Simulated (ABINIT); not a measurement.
Related calculations, starting from AlP (F-43m).

```cif
data_structure
_symmetry_space_group_name_H-M 'P 1'
_symmetry_Int_Tables_number 1
_cell_length_a 3.8700
_cell_length_b 3.8700
_cell_length_c 3.8700
_cell_angle_alpha 60.000
_cell_angle_beta 60.000
_cell_angle_gamma 60.000
_cell_volume 40.98
loop_
_atom_site_label
_atom_site_type_symbol
_atom_site_fract_x
_atom_site_fract_y
_atom_site_fract_z
_atom_site_occupancy
Al1 Al 0.00000 0.00000 0.00000 1
P2 P 0.75000 0.75000 0.75000 1
```

The cell and positions are those that the Materials Project relaxed with its own functionals (PBE, PBE+U or r2SCAN), kept fixed.

One G0W0 run on LDA (6×6×6 mesh, 228 bands, screening to 244.9 eV, Godby-Needs plasmon pole) corrected all points of the mesh. The rows give the lowest empty level at some of them and its correction, each set counted from its own valence top. Program: ABINIT 10.8.3.

| k point | LDA level (eV) | correction (eV) |
| --- | --- | --- |
| (0.500, 0.500, 0.000) | 1.463 | 0.992 |
| (0.500, 0.333, 0.000) | 2.16 | 1.010 |
| (-0.333, 0.333, 0.000) | 2.708 | 1.033 |
| (0.333, 0.167, 0.000) | 3.274 | 1.004 |
| (0.167, 0.167, 0.000) | 3.472 | 1.022 |
| (0.500, 0.333, 0.167) | 3.747 | 0.982 |
| (-0.167, 0.167, 0.000) | 4.184 | 1.025 |

**Question.** Fit the values against the LDA level by a straight line and predict the withheld point, Γ (LDA level = 3.027). How good is the prediction?

Least squares: the means are x = 3.001 and y = 1.010 eV; Σ(x − x̄)(y − ȳ) = 0.02181 and Σ(x − x̄)² = 5.411, so the slope is 0.00403.

correction: 0.997 +0.00403 x eV, with an r.m.s. residual of 0.017 eV. It predicts 1.010 eV; the run gave 0.967 eV, a miss of −0.043 eV, 65 % of the range of the series. The form is too simple for this series.

A rigid shift has slope zero. Here the lowest empty band is stretched by 0.4 %, and over these points the correction spans 0.07 eV.

Limits: not at the basis limit.

Wall times in the study that this comes from, which may hold more runs than are used here (ABINIT, LDA, AlP, 2 atoms, k-mesh 6×6×6, cutoff 18 Ha), all on 4 MPI ranks of Arm Neoverse V1, shared host:

| run | bands | screening cutoff | frequencies | wall time |
| --- | --- | --- | --- | --- |
| SCF | – | – | – | 3.3 s |
| states at fixed density | 236 | – | – | 7.6 s |
| screening | 228 | 9 Ha | plasmon pole | 2.6 min |
| G0W0 self-energy | 228 | 9 Ha | plasmon pole | 51 min |

Each time is that of one step. Some steps read the files of earlier runs, which need not all be listed here.

[Paths, hosts, dates, memory and timing lines, banners, echoed tables and standing remarks are left out of the program output.]

[Logs are printed without paths, hosts, clocks, repeated set-up lines and the standing remarks that a program may print on its own settings, such as how far it seeks lower states.]

[Runs of the session that timed out or met a known fault of the program may be left out.]

[Hosts, paths, dates, database ids (printed as entryN), source tags and the programs' standing remarks are cut or masked in the printed files.]

[G0W0 gaps are taken among the corrected bands and points alone; a level outside them can change the order at an edge.]

[Where the unnamed code stands beside ABINIT at settings called matched, ABINIT's density can come from a denser mesh and the files from another edition; pairs whose starting gaps differed by over 0.03 eV were left out, so agreement reads better than it is.]
